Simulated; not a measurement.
# Simulated XPS, UPS and emission spectra of Cs2NaFeCl6

Aim: the valence spectrum of Cs2NaFeCl6 from He I to hard X-rays, and which orbitals make each feature.

Program: an electronic-structure code. Level of theory: DFT, PBE, plane-wave PAW, default files, scalar-relativistic, in the first sound run; inputs show where later runs differ. Results are calculated unless marked as measured.

**Measured values to reproduce.**

For Cs2NaFeCl6, cubic ordered double perovskite (quoted from earlier work, 300 K), “Lattice Dynamics and Electron–Phonon Coupling in Double Perovskite Cs2NaFeCl6” (2023, pmc:9900640) quotes earlier work: band gap (onset energy of optical absorption) about 2.1 eV [absorption onset from earlier studies, not a fitted gap; strongly temperature dependent …].

**1. The structure**

The structure is cubic, space group Fm-3m (No. 225). The conventional cell has a = 10.340 Å, b = 10.340 Å, c = 10.340 Å, α = 90.00°, β = 90.00°, γ = 90.00°. Cs has 12 Cl at 3.66 Å nearest. Nearest to Fe lie 6 Cl at 2.38 Å. Nearest to Cl lie 1 Fe at 2.38 Å and 1 Na at 2.79 Å and 4 Cs at 3.66 Å. Na has 6 Cl at 2.79 Å nearest. Farther neighbours and most contacts between anions are not listed.

**2. The base run**

The base run gives the projected DOS, from which the spectra are built. The DOS is taken on a denser mesh than the density.

input.yaml

```yaml
crystal:
  lattice:
    - [0.0, 5.17015, 5.17015]
    - [5.17015, 0.0, 5.17015]
    - [5.17015, 5.17015, 0.0]
  atoms:
    - { symbol: Cs, position: [0.25, 0.25, 0.25] }
    - { symbol: Cs, position: [0.75, 0.75, 0.75] }
    - { symbol: Fe, position: [0.0, 0.0, 0.0], spin: 3.0 }
    - { symbol: Cl, position: [0.2304, 0.7696, 0.2304] }
    - { symbol: Cl, position: [0.7696, 0.2304, 0.7696] }
    - { symbol: Cl, position: [0.7696, 0.2304, 0.2304] }
    - { symbol: Cl, position: [0.2304, 0.7696, 0.7696] }
    - { symbol: Cl, position: [0.2304, 0.2304, 0.7696] }
    - { symbol: Cl, position: [0.7696, 0.7696, 0.2304] }
    - { symbol: Na, position: [0.5, 0.5, 0.5] }
magnetization:
  spin_polarized: true
kpoints:
  mp_grid: { grid: [4, 4, 4] }
  band_path:
    path:
      - [[0.0, 0.0, 0.0], [0.5, 0.0, 0.5], [0.625, 0.25, 0.625]]
      - [[0.375, 0.375, 0.75], [0.0, 0.0, 0.0], [0.5, 0.5, 0.5], [0.5, 0.25, 0.75], [0.5, 0.0, 0.5]]
    npoints: 15
scf:
  occupations: { method: fermi_dirac, width: 0.02 }
  n_extra_bands: 24
hamiltonian:
  xc: pbe
  pseudopotentials: { kind: paw }
output:
  forces: true
  stress: true
  dos:
    projected: true
    de: 0.05
    e_range: [-30, 12]
    nscf_kmesh: { grid: [8, 8, 8] }
  fatbands: true
```

Command:

```bash
dft run input.yaml --threads 4 --pin off --max-ram 8192MiB --backend cpu --events-out ev --progress --plain --runs-dir out
```

Numbers of over 12 decimals in the logs are rounded to 6 here.

The log of the run:

```text
scf.n_extra_bands = 24 over 43 filled bands (N_el = 85.0): the run solves 67 bands
Engine: dft, x86_64-unknown-linux-gnu
Pseudopotentials: kind: paw
Pseudopotential: Cs, paw, valence charge 9, recommended cutoff 420 eV (normal), Cs.paw
Pseudopotential: Fe, paw, valence charge 16, recommended cutoff 420 eV (normal), Fe.paw
Pseudopotential: Cl, paw, valence charge 7, recommended cutoff 420 eV (normal), Cl.paw
Pseudopotential: Na, paw, valence charge 9, recommended cutoff 420 eV (normal), Na.paw
Functional definition: PBE
  parameter kappa = 0.804
  parameter beta = 0.066725
  exchange = pbe_x(kappa = kappa, mu = beta*pi^2/3)
  correlation = pbe_c(beta = beta)
Crystal: 10 atoms, lattice volume = 276.401 Å³
Basis set: ecut = 420 eV, 5329 PW (Γ), exchange–correlation on 100×100×100 points (8 copies of the dense FFT grid, shifted against one another)
Bands: 67, of which v1, the nominal top of the filled ones, is band 43 counted from 1 (42 counted from 0)
Symmetry: 48 space group operations
Space group: Fm-3m (ITA 225), of the structure as read, at distance tolerance 6.5e-5 Å
Magnetic group: BNS 225.116 (UNI 1618), of the structure as read, at distance tolerance 6.5e-5 Å
k-points: 8 of 64
Non-local potential: Cs, projectors of the file, l = 0: 3, l = 1: 2, l = 2: 2, l = 3: 2
Non-local potential: Fe, projectors of the file, l = 0: 3, l = 1: 2, l = 2: 3, l = 3: 1
Non-local potential: Cl, projectors of the file, l = 0: 2, l = 1: 2, l = 2: 2
Non-local potential: Na, projectors of the file, l = 0: 3, l = 1: 2, l = 2: 1
PAW form: soft (Blöchl's): semilocal exchange-correlation on the pseudo side does not see the compensation charge
PAW one-centre angular grid: Cs, 194 points (default); XC on 64 Gauss nodes
PAW one-centre angular grid: Fe, 590 points (default); XC on 64 Gauss nodes
PAW one-centre angular grid: Cl, 110 points (default); XC on 64 Gauss nodes
PAW one-centre angular grid: Na, 110 points (default); XC on 64 Gauss nodes
Initial density: superposition of atomic densities (chi_scale 0.1, normalization cell, long waves kept (reshape's long-wave potential 0.00 eV rms))
Starting moments: Σ|m| = 3 μB on 1 of 10 sites
Initial wavefunctions: pseudopotential atomic-orbital guess
Functional: x = pbe(κ = 0.804, μ = 0.219515), c = pbe(β = 0.066725)
SCF iter   1: F=—  HF=-23803.385580 eV  |F-HF|=—  |Δ(HF+E_count)|=         —  Δρ=4.63e-2 (↑4.63e-2 ↓2.28e-2)  dr2=1.05e1  dr2_m=1.38e0  M=4.447 μB ∫|m|=4.448 μB  β_m=0.30  ethr=3.10e-3  ⟨swp⟩=6.9  Hψ=4968  notcnv=0  defer=116
Mixer restart at iter 1: flushing history
preconditioner: auto → Kerker (q_TF=auto, 2.241 Å⁻¹)  [metal: Δε(μ)=0.040 eV  Ē_g=12.027 eV  σ=0.020 eV  W_gap=0.46  n_scr=58 (ndim 8)  ℏωp=18.0 eV  f_vac=0.000  D(μ)=12.33/eV (n_scr^D=112)]
spin=Collinear: Kerker preconditioning applied to the charge; magnetization (m = ρ↑ − ρ↓) channel mixes plain (no charge-response kernel on spin).
SCF iter   2: F=—  HF=-23802.243595 eV  |F-HF|=—  |Δ(HF+E_count)|=    1.14e0  Δρ=2.96e-2 (↑2.92e-2 ↓2.96e-2)  dr2=3.83e0  dr2_m=1.76e0  M=5.000 μB ∫|m|=5.004 μB  β_m=0.50  ethr=3.10e-3  ⟨swp⟩=2.7  Hψ=2058  notcnv=0  defer=257
preconditioner: auto → Resta (q_TF=auto, 2.241 Å⁻¹)  ε∞=3.2  [insulator: Δε(μ)=0.328 eV  Ē_g=12.244 eV  σ=0.020 eV  W_gap=1.00  n_scr=58 (ndim 8)  ℏωp=18.0 eV  f_vac=0.001  D(μ)=0.00/eV (n_scr^D=0)  ε∞_Penn≈3.2]
spin=Collinear: Resta preconditioning applied to the charge; magnetization (m = ρ↑ − ρ↓) channel mixes plain (no charge-response kernel on spin).
SCF iter   3: F=—  HF=-23800.805628 eV  |F-HF|=—  |Δ(HF+E_count)|=    1.44e0  Δρ=1.55e-2 (↑1.55e-2 ↓1.01e-2)  dr2=9.15e-1  dr2_m=3.30e-1  M=5.000 μB ∫|m|=5.015 μB  β_m=0.66  ethr=3.10e-3  ⟨swp⟩=2.9  Hψ=2028  notcnv=0  defer=258
SCF iter   4: F=—  HF=-23800.431520 eV  |F-HF|=—  |Δ(HF+E_count)|=   3.74e-1  Δρ=2.51e-3 (↑2.51e-3 ↓2.25e-3)  dr2=8.03e-2  dr2_m=3.99e-4  M=5.000 μB ∫|m|=5.038 μB  β_m=0.71  ethr=1.08e-3  ⟨swp⟩=3.1  Hψ=2145  notcnv=0  defer=254
SCF iter   5: F=—  HF=-23800.420452 eV  |F-HF|=—  |Δ(HF+E_count)|=         —  Δρ=8.03e-4 (↑7.97e-4 ↓8.03e-4)  dr2=1.14e-2  dr2_m=3.79e-5  M=5.000 μB ∫|m|=5.040 μB  β_m=0.71  ethr=9.45e-5  ⟨swp⟩=2.9  Hψ=1653  notcnv=0  defer=257
Mixer restart at iter 5: flushing history
SCF iter   6: F=—  HF=-23800.421955 eV  |F-HF|=—  |Δ(HF+E_count)|=   1.50e-3  Δρ=4.48e-4 (↑4.41e-4 ↓4.48e-4)  dr2=3.26e-3  dr2_m=5.06e-6  M=5.000 μB ∫|m|=5.041 μB  β_m=0.85  ethr=1.34e-5  ⟨swp⟩=2.0  Hψ=1482  notcnv=0  defer=257
SCF iter   7: F=—  HF=-23800.423925 eV  |F-HF|=—  |Δ(HF+E_count)|=   1.97e-3  Δρ=6.18e-4 (↑4.51e-4 ↓6.18e-4)  dr2=2.69e-3  dr2_m=4.07e-5  M=5.000 μB ∫|m|=5.042 μB  β_m=0.62  ethr=3.83e-6  ⟨swp⟩=2.0  Hψ=1887  notcnv=0  defer=257
SCF iter   8: F=—  HF=-23800.423509 eV  |F-HF|=—  |Δ(HF+E_count)|=   4.16e-4  Δρ=5.25e-5 (↑4.81e-5 ↓5.25e-5)  dr2=3.38e-5  dr2_m=2.02e-7  M=5.000 μB ∫|m|=5.042 μB  β_m=0.75  ethr=3.16e-6  ⟨swp⟩=2.0  Hψ=1789  notcnv=0  defer=257
SCF iter   9: F=—  HF=-23800.423539 eV  |F-HF|=—  |Δ(HF+E_count)|=   2.99e-5  Δρ=1.93e-5 (↑1.88e-5 ↓1.93e-5)  dr2=2.82e-6  dr2_m=4.74e-8  M=5.000 μB ∫|m|=5.042 μB  β_m=0.76  ethr=3.97e-8  ⟨swp⟩=2.0  Hψ=1742  notcnv=0  defer=257
SCF iter  10: F=—  HF=-23800.423541 eV  |F-HF|=—  |Δ(HF+E_count)|=   2.51e-6  Δρ=6.72e-6 (↑3.65e-6 ↓6.72e-6)  dr2=2.38e-7  dr2_m=1.99e-8  M=5.000 μB ∫|m|=5.042 μB  β_m=0.88  ethr=3.32e-9  ⟨swp⟩=2.0  Hψ=1686  notcnv=0  defer=257
SCF iter  11: F=-23800.423542 eV  HF=-23800.423542 eV  |F-HF|=4.89e-8  |Δ(HF+E_count)|=   3.52e-7  Δρ=4.06e-6 (↑9.09e-7 ↓4.06e-6)  dr2=8.03e-8  dr2_m=9.83e-9  M=5.000 μB ∫|m|=5.042 μB  ethr=1.18e-10  ⟨swp⟩=13.6  Hψ=7038  notcnv=0
SCF 1 converged in 11 iterations: F = -23800.423542 eV  dr2 = 8.03e-8
  greatest PAW one-centre occupation: 1.003 electrons in one spin orbital (limit 2), on the Fe atom at site 2 (counted from 0), in its partial waves of l = 1
NSCF: frozen V_eff on 92 k-points
NSCF: frozen V_eff on 29 k-points
SCF converged after 11 iterations
Magnetization: 5.0000 μB (45.0000 up, 40.0000 down)
Absolute magnetization: 5.0419 μB (∫|ρ↑−ρ↓|, with the PAW one-centre terms)
Spin contamination: 0.0059 ħ² per cell (⟨S²⟩ above its minimum at these occupations)
Per-site moments (μB) at R_I (Å): [(0.00418115, 1.510353), (0.00418115, 1.510353), (3.844557, 0.982742), (0.120352, 0.982742), (0.120352, 0.982742), (0.120352, 0.982742), (0.120352, 0.982742), (0.120352, 0.982742), (0.120352, 0.982742), (0.016494, 1.149945)]
Free energy (F): -23800.423542 eV
Harris-Foulkes:  -23800.423542 eV  (|F-HF|=4.89e-8)
Internal energy: -23800.423542 eV  (E = F + TS)
E sigma→0 (E₀):  -23800.423542 eV
Fermi energy:    3.645815 eV
--- Per-component energies (eV) ---
  E_band       = -853.130902
  E_kinetic    = 1712.678505
  E_local      = -7521.421363  (includes V_loc(G=0)·N_el)
  E_nonlocal   = 572.539233
  E_hartree    = 2965.624352
  E_xc         = -1147.772206
  E_vxc        = -1186.106767  (∫ρ·V_xc dr)
  E_paw        = -15720.146206  (= ΣΔE_a)
  E_vpaw       = -362.051683  (= ΣTr[D̂ρ^β])
  E_aug_tail   = 0.001410  (compensation charges beyond the density's cutoff)
  E_ewald      = -4661.927266
  E_smearing   = -0.000000  (= −TS)
  E_closure    = -0.000000  (closes the sum)
  Σ components = -23800.423542   (vs F -23800.423542, Δ=0.00e0)
--- Forces (eV/Å), atoms counted from 1 ---
  atom   1  Cs    -0.00000000    -0.00000000     0.00000000
  atom   2  Cs    -0.00000000    -0.00000000    -0.00000000
  atom   3  Fe    -0.00000000    -0.00000000    -0.00000000
  atom   4  Cl     0.00000000     0.22899565     0.00000000
  atom   5  Cl     0.00000000    -0.22899565     0.00000000
  atom   6  Cl     0.22899565    -0.00000000    -0.00000000
  atom   7  Cl    -0.22899565     0.00000000    -0.00000000
  atom   8  Cl    -0.00000000     0.00000000     0.22899565
  atom   9  Cl     0.00000000    -0.00000000    -0.22899565
  atom  10  Na     0.00000000     0.00000000     0.00000000
  max |Σ_I F_I| component: 1.11e-16 eV/Å
--- Stress (GPa, compression-positive) ---
        1.544073       0.000000      -0.000000
        0.000000       1.544073      -0.000000
       -0.000000      -0.000000       1.544073
  P = ⅓ Tr σ = 1.5441 GPa (15.441 kbar)
--- Band table (eV; the first three rows and the last of 16) ---
  k-point 0 ↑: bands = [... 39 lower, 2.3972, 2.6853, 2.6853, 2.6853, 3.2640, 3.2640, 7.9361, 9.1256, ... 20 higher]
  k-point 1 ↑: bands = [... 39 lower, 2.3458, 2.5153, 2.5153, 2.5998, 3.1813, 3.1813, 8.5211, 9.5328, ... 20 higher]
  k-point 2 ↑: bands = [... 39 lower, 2.2901, 2.3031, 2.3031, 2.4823, 3.1340, 3.1340, 9.5124, 9.5641, ... 20 higher]
  k-point 7 ↓: bands = [... 39 lower, 2.5784, 4.1236, 4.1236, 4.2155, 4.9692, 5.2541, 10.5042, 10.6014, ... 20 higher]
```

It took 37 s on 4 threads of INTEL XEON PLATINUM 8581C at 2.10GHz (Emerald Rapids), shared host; peak memory 1.8 GiB.

In the SCF lines HF is the Harris–Foulkes energy and dr2 the Hartree energy of the density residual, in eV; the loop may stop once dr2 is under the threshold and the program's other checks hold. Hψ counts applications of the Hamiltonian.

Numbers from this step:

```
free energy                                    : -23800.4235 eV
Fermi energy                                   : 3.646 eV
magnetization                                  : 5.000 μB
absolute magnetization                         : 5.042 μB
symmetry operations                            : 48
pressure                                       : 1.544 GPa
gap on the k-mesh                              : 0.7554 eV
zero of energy                                 : valence-band maximum
share of occupied states in no projected shell : 0.0041 of the occupied states in the window
gap on the path                                : 0.7554 eV
least direct gap on the path                   : 0.7632 eV
valence top on path                            : 0 eV
```

Electronic bands along the path, in eV, zero at the valence-band maximum; # counts the bands kept:

```tsv
point	up #25	up #26	up #28	up #29	down #19	down #22	down #23	down #24
Γ	-0.58	-0.58	0.00	0.00	-0.72	-0.45	-0.45	-0.45
0.47 of the way	-0.79	-0.79	-0.29	0.00	-1.11	-0.67	-0.67	-0.46
X	-1.09	-1.09	-0.60	-0.01	-1.24	-0.97	-0.97	-0.47
0.47 of the way	-1.08	-1.06	-0.62	-0.03	-1.24	-0.96	-0.96	-0.49
U	-1.03	-0.97	-0.53	-0.08	-1.21	-0.91	-0.86	-0.57
jump to K	-1.03	-0.97	-0.53	-0.08	-1.21	-0.91	-0.86	-0.57
0.53 of the way	-0.83	-0.74	-0.12	-0.11	-1.12	-0.66	-0.62	-0.55
Γ	-0.58	-0.58	0.00	0.00	-0.72	-0.45	-0.45	-0.45
0.53 of the way	-0.77	-0.77	-0.09	-0.09	-1.08	-0.61	-0.61	-0.55
L	-0.96	-0.96	-0.13	-0.13	-0.98	-0.75	-0.75	-0.66
0.47 of the way	-1.00	-0.88	-0.30	-0.12	-1.10	-0.83	-0.71	-0.67
W	-1.12	-0.80	-0.49	-0.12	-1.23	-1.00	-0.69	-0.69
0.47 of the way	-1.11	-0.98	-0.60	-0.06	-1.24	-0.99	-0.87	-0.54
X	-1.09	-1.09	-0.60	-0.01	-1.24	-0.97	-0.97	-0.47
```

Of the projections kept (Cs s, Cs p, Fe s, Fe d, Cl s, Cl p, Na s, not projected), the largest for each band there; the rest of the weight can lie on other orbitals:

```tsv
point	up #25	up #26	up #28	up #29	down #19	down #22	down #23	down #24
Γ	Cl p 1.00	Cl p 1.00	Cl p 0.76	Cl p 0.76	Cl p 0.98	Cl p 1.00	Cl p 1.00	Cl p 1.00
X	Cl p 0.97	Cl p 0.97	Cl p 1.00	Cl p 0.76	Cl p 0.97	Cl p 0.99	Cl p 0.99	Cl p 1.00
U	Cl p 0.98	Cl p 0.98	Cl p 0.67	Cl p 0.76	Cl p 0.96	Cl p 0.98	Cl p 0.99	Cl p 0.99
K	Cl p 0.98	Cl p 0.98	Cl p 0.67	Cl p 0.76	Cl p 0.96	Cl p 0.98	Cl p 0.99	Cl p 0.99
Γ	Cl p 1.00	Cl p 1.00	Cl p 0.76	Cl p 0.76	Cl p 0.98	Cl p 1.00	Cl p 1.00	Cl p 1.00
L	Cl p 0.98	Cl p 0.98	Cl p 0.77	Cl p 0.77	Cl p 1.00	Cl p 0.97	Cl p 0.97	Cl p 1.00
```

The DOS has structure finer than the step of the table below, so its rows give means over 1 eV, whole bins alone (the curve runs from -23.5 to 9.65 eV). Peaks (eV: height): total -22.0: 60, -19.3: 40, -13.3: 31.9, -6.2: 65.2; Cl 3p -2.7: 23.3, -2.5: 20.1, -1.3: 25.9, -0.9: 23.2; Cs 5p -6.2: 62.3; Fe 3d -4.4: 6.82, -4.0: 24.2, 0.9: 17.1, 2.0: 4.27; Cs 6p* 7.4: 5.17, 8.1: 5.69, 9.0: 4.42.

* holds the states left over by the projection beside any projected weight of its own, shared among the starred shells. The DOS by E, zero at the valence-band maximum; means over each step; 7 of 13 lines; values in states/eV/cell:

```tsv
E (eV)	total	Cl 3p	Cs 5p	Fe 3d	Cs 6p*	Fe 4s	Cs 6s
-23	0	0	0	0	0	0	0
-22	6.00	0.00693	0	0	0	1.0e-4	0.00188
-21	0	0	0	0	0	0	0
-20	0	0	0	0	0	0	0
-19	4.00	0.0149	0	8.5e-5	0	0.00227	0.0181
-18	0	0	0	0	0	0	0
-17	0	0	0	0	0	0	0
-16	0	0	0	0	0	0	0
-15	0	0	0	0	0	0	0
-14	4.76	0.0252	0.0106	0.00793	0	0.224	0.163
-13	7.24	0.0177	0.00905	0.0948	0	0.00215	0.0768
-12	0	0	0	0	0	0	0
-11	0	0	0	0	0	0	0
-10	0	0	0	0	0	0	0
-9	0	0	0	0	0	0	0
-8	0	0	0	0	0	0	0
-7	0.00993	8.1e-4	0.00903	8.3e-5	0	0	2.2e-6
-6	12.0	0.386	11.5	0.0215	0.00204	5.9e-5	0.0270
-5	0.599	0.216	0	0.339	0.00433	0.0174	5.3e-4
-4	6.40	2.28	0	3.59	0.0667	0.297	0.0161
-3	8.19	7.16	0	0.685	0.128	0.00516	0.0455
-2	6.51	5.39	0	0.781	0.169	0.00100	0.123
-1	17.2	16.6	0	0.212	0.201	0.00190	0.0637
0	2.09	1.63	0	0.417	0.00735	1.1e-4	1.3e-4
1	3.00	0.439	0	2.52	0.0173	6.6e-5	0.0135
2	2.00	0.647	0	1.25	0.0152	1.8e-4	1.3e-4
3	0	0	0	0	0	0	0
4	0	0	0	0	0	0	0
5	0.191	0.0111	0	5.7e-5	0.00719	0.0390	0.0325
6	2.12	0.126	0	0.00228	0.470	0.249	0.298
7	10.5	0.347	0	0.0128	3.72	0.411	1.46
8	10.9	0.167	0	0.00740	4.84	0.201	0.709
9	7.24	0.120	0	0.00491	3.26	0.105	0.329
```

This run's widths, added to any smearing of the DOS itself: Gaussian 0.3 eV, Lorentzian 0.05 eV plus 0.05 an eV of depth. Intensity against binding energy, zero at the valence-band maximum; values in % of the maximum within 13 eV:

```tsv
binding energy (eV)	21.2 eV	40.8 eV	1486.7 eV	5414.7 eV
-1	0.610	0.555	0.455	0.203
0	12.1	16.9	7.75	1.83
1	77.2	34.3	42.3	10.4
2	18.9	19.7	11.5	2.89
3	30.4	23.2	17.9	4.61
4	21.1	92.4	19.8	4.68
5	5.05	9.44	4.93	3.52
6	63.3	37.7	63.4	63.3
7	8.20	5.28	8.38	8.20
8	1.57	1.29	1.89	1.72
9	0.676	0.747	1.16	0.971
10	0.383	0.641	1.19	0.918
11	0.249	0.785	1.81	1.32
12	-	1.61	4.48	3.16
13	-	10.1	30.8	21.3
14	-	8.41	26.9	18.8
15	-	1.62	4.58	3.31
16	-	0.869	2.02	1.62
17	-	0.802	1.72	1.65
18	-	1.06	2.98	3.46
19	-	2.28	13.1	17.0
20	-	3.19	7.46	9.01
21	-	8.47	3.93	2.47
22	-	33.7	9.92	2.31
23	-	10.4	3.25	0.949
```

Maxima picked by a test of local sharpness, so broad peaks and shoulders can be missing; peaks within 0.45 eV of a curve's cut are left out. Valence peaks, by row:

```tsv
photon energy (eV)	binding energy (eV)	height (% of the maximum within 13 eV)	main shell	its share (%)
21.2	6.221	100	Cs 5p	97.39
21.2	4.071	22.55	Cl 3p	55.98
21.2	2.671	48.32	Cl 3p	94.15
21.2	1.321	76.29	Cl 3p	98.79
21.2	0.9713	78	Cl 3p	99.29
21.2	0.1713	16.8	Cl 3p	89.77
40.8	22.07	34.36	Na 2p	99.66
40.8	13.42	17.19	Cl 3s	88.39
40.8	6.221	58.74	Cs 5p	95.54
40.8	4.071	100	Fe 3d	93.96
40.8	2.571	45.65	Fe 3d	61.55
40.8	1.421	38.13	Cl 3p	72.71
40.8	0.9713	34.49	Cl 3p	88.18
40.8	0.1213	23.15	Fe 3d	73.97
1487	22.07	10.07	Na 2p	92.59
1487	19.32	17.15	Cs 5s	95.58
1487	13.42	53.98	Cl 3s	98.44
1487	6.221	100	Cs 5p	97.9
1487	4.071	21.24	Fe 3d	55.97
1487	2.671	28.76	Cl 3p	85.33
1487	1.321	42.31	Cl 3p	96.11
1487	0.9713	42.78	Cl 3p	97.68
1487	0.1713	10.71	Cl 3p	75.97
5415	19.32	22.34	Cs 5s	98.67
5415	13.42	37.41	Cl 3s	98.4
5415	6.221	100	Cs 5p	99.24
5415	4.121	5.062	Cl 3p	32.31
5415	2.671	6.993	Cl 3p	83.9
```

The intensity has structure finer than the step of the table below, so its rows give means over 1 eV, whole bins alone (the curve runs from -23.5 to 1.45 eV). Peaks (eV: height): Fe L-alpha -4.1: 99.9; Cl K-beta -1.1: 99.9; Cl L2,3 -13.4: 99.9.

Shapes are the site's partial DOS without matrix elements, which overweights lines from ligand s bands. Intensity against emission energy less the core level's binding energy, zero at the valence-band maximum; means over each step; values in % of the unpolarised maximum:

```tsv
emission energy less the core level's binding energy (eV)	Fe L-alpha	Cl K-beta	Cl L2,3
-23	0.0531	0.0912	0.230
-22	0.0599	0.109	0.297
-21	0.0683	0.115	0.365
-20	0.0794	0.141	0.485
-19	0.0936	0.163	0.678
-18	0.112	0.154	1.00
-17	0.142	0.166	1.68
-16	0.199	0.193	3.40
-15	0.354	0.247	10.8
-14	1.14	0.363	58.5
-13	1.63	0.391	64.0
-12	0.605	0.383	10.9
-11	0.445	0.454	3.45
-10	0.509	0.579	1.70
-9	0.691	0.786	1.02
-8	1.07	1.18	0.691
-7	2.07	2.37	0.605
-6	5.09	4.30	0.745
-5	30.4	8.72	0.713
-4	78.8	20.7	1.44
-3	30.7	45.4	0.671
-2	26.5	63.7	0.532
-1	12.7	89.4	0.545
0	12.1	31.7	0.379
```

The broadened DOS, unweighted empty DOS has structure finer than the step of the table below, so its rows give means over 0.5 eV, whole bins alone (the curve runs from -0.946 to 9.05 eV). Peaks (eV: height): 0.85: 5.47, 1.95: 3.20, 7.25: 12.0.

Table of broadened DOS, unweighted empty DOS by E, zero at the valence-band maximum; means over each step:

E (eV), broadened DOS, unweighted empty DOS (states/eV/cell) and a bar:
```
     -0.5        0.0 
      0.0        0.0 
      0.5        1.8 #####
      1.0        4.0 ###########
      1.5        1.2 ###
      2.0        2.6 #######
      2.5        0.4 #
      3.0        0.0 
      3.5        0.0 
      4.0        0.0 
      4.5        0.0 
      5.0        0.2 
      5.5        0.6 #
      6.0        2.0 #####
      6.5        6.0 ################
      7.0       10.8 #############################
      7.5       11.3 ##############################
      8.0       11.0 #############################
      8.5        9.0 ########################
```

Recipe: projected DOS times atomic cross section and asymmetry factor (unpolarised light, 45° from the beam), occupied states only, Fermi edge at 300 K, a Lorentzian width of 0.05 eV growing by 0.05 eV per eV of binding energy, and a resolution of 0.3 eV. Curves are cut 10 eV under the photon energy, above any shell that the free atom's threshold puts out of reach, or at the lower edge of the window: 11.2 eV at 21.2 eV, 23.6 eV at 40.8 eV, 23.6 eV at 1486.7 eV and 23.6 eV at 5414.7 eV. A star in tables and legends marks shells that hold the states left over by the projection (0.4 % of the filled ones), a stand-in for orbitals that the files don't project on. Matrix elements of the solid and inelastic losses aren't modelled, nor non-dipole terms, which matter above 3 keV.

Share of each shell in the spectrum's area (%), by photon energy:

```tsv
shell	21.2 eV	40.8 eV	1486.7 eV	5414.7 eV
Cs 5s	0.0	0.6	9.1	18.9
Cs 5p	31.8	13.8	25.5	39.9
Fe 3d	4.9	39.4	5.3	0.8
Cl 3s	0.0	7.2	26.5	28.3
Cl 3p	63.3	18.8	27.3	10.1
Na 2p	0.0	20.0	5.8	1.3
```

At this level the gap is 0.76 eV on the path.

(Part 1 of 3 ends here.)

[Logs are printed without paths, hosts, clocks, repeated set-up lines and the standing remarks that a program may print on its own settings, such as how far it seeks lower states.]

[Hosts, paths, dates, database ids (printed as entryN), source tags and the programs' standing remarks are cut or masked in the printed files.]

[Maps of the electrostatic potential energy from the program leave out the sawtooth potential of an applied field or a dipole correction, so their vacuum need not be flat; work functions include it.]

[Peak lists hold at most the 14 tallest peaks of each spectrum; further lines can be left out.]
